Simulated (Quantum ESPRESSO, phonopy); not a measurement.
## AgBr: free energy at 0 K against volume, fitted and tested on a withheld row

The database entry behind the starting cell differs from later determinations by our own check (about 0.6 % short of the room-temperature cell), so it need not match the best structure at ambient conditions.

System: AgBr, 1 Ag and 1 Br in the cell, space group Fm-3m. From the study “AgBr (Fm-3m): a volume series of phonon spectra”.

Method: DFT LDA, scalar-relativistic, plane waves, GBRV ultrasoft pseudopotentials (Quantum ESPRESSO 7.5). Settings shared by all rows: cutoff 40 Ry. The q-mesh is coarse, and the expansion can converge slowly with it. The fitted bulk modulus rises from 60.2 to 63.6 GPa between 100 and 325 K while the crystal expands, which a sound fit does not give, so modulus and expansion are not to be trusted. The printed pressures lie 0.75 GPa below −dE/dV of the same runs on average, in a series that spans 5.0 GPa: energy and stress disagree, as they do when the basis is incomplete, so the pressures are not converged.

The table, with one value held back:

```tsv
volume (Å³/atom)	free energy at 0 K (meV/atom)
20.929	9.29
21.252	3.96
21.576	0.84
21.9	?
22.223	0.51
22.655	4.15
```

**Question.** What free energy at 0 K should the row at volume = 21.9 Å³/atom hold? Fit a suitable law to the other rows.

**Law.** Energy against volume follows the Birch–Murnaghan form, which is a polynomial in the Eulerian strain: second order (which fixes B′ at 4), a parabola in t = (V/21.9)^(−2/3) − 1. In symbols, E = c0 + c1 t + c2 t², with free energy at 0 K in meV/atom.

**Fit.** Least squares on 5 rows gives c0 = -0.27092, c1 = 16.0634 and c2 = 9606.56.

```tsv
volume (Å³/atom)	t	computed	fit	computed − fit
20.929	0.030696	9.29	9.274	0.016
21.252	0.020226	3.96	3.984	-0.024
21.576	0.0099862	0.84	0.848	-0.008
22.223	-0.0097133	0.51	0.479	0.031
22.655	-0.022343	4.15	4.166	-0.016
```

The slope vanishes at t = -8.36e-4, so the minimum lies at V = 21.9 × (1 + t)^(−3/2) = 21.93 Å³/atom. There B = V d²E/dV² = (4/9)(1 + t)² (d²E/dt²) / V = 62.3 GPa.

**Prediction.** At volume = 21.9 Å³/atom, t = 0, so the law predicts -0.271 meV/atom. The computed value is -0.32 meV/atom, 0.049 below the prediction. The row lies between fitted rows, so this is an interpolation. The miss is 2.4 times the rms residual of the fit, 0.020.

So the prediction fails: the law follows the fitted rows but not this one.

Measured cost of this study's runs, whether or not they are used above (LDA, AgBr, cutoff 40 Ry), on shared hosts:

| program | run | atoms | k-mesh | supercell | hardware | runs | wall time |
| --- | --- | --- | --- | --- | --- | --- | --- |
| Quantum ESPRESSO's pw.x | SCF | 2 | 6×6×6 | – | 8 MPI ranks of Arm Neoverse V1 | 1 | 2 s |
| Quantum ESPRESSO's pw.x | cell relaxation | 2 | 10×10×10 | – | 8 MPI ranks of Arm Neoverse V1 | 1 | 15 s |
| Quantum ESPRESSO's pw.x | SCF | 2 | 12×12×12 | – | 8 MPI ranks of Arm Neoverse V1 | 6 | 3.9 to 4.9 s each |
| Quantum ESPRESSO's ph.x | phonons by linear response | 2 | 12×12×12 | – | 8 MPI ranks of Arm Neoverse V1 | 6 | 97 s to 1.9 min each |
| Quantum ESPRESSO's pw.x | SCF | 16 in the unit cell | 4×4×4 | 2×2×2 | 4 MPI ranks of Arm Neoverse V1 | 7 | 4.1 to 4.5 min each |

Each time is that of one step. Some steps read the files of earlier runs, which need not all be listed here.

[Logs are printed without paths, hosts, clocks, repeated set-up lines and the standing remarks that a program may print on its own settings, such as how far it seeks lower states.]

[Hosts, paths, dates, database ids (printed as entryN), source tags and the programs' standing remarks are cut or masked in the printed files.]

[A step with changed settings may run another functional than the one named; its input shows which.]
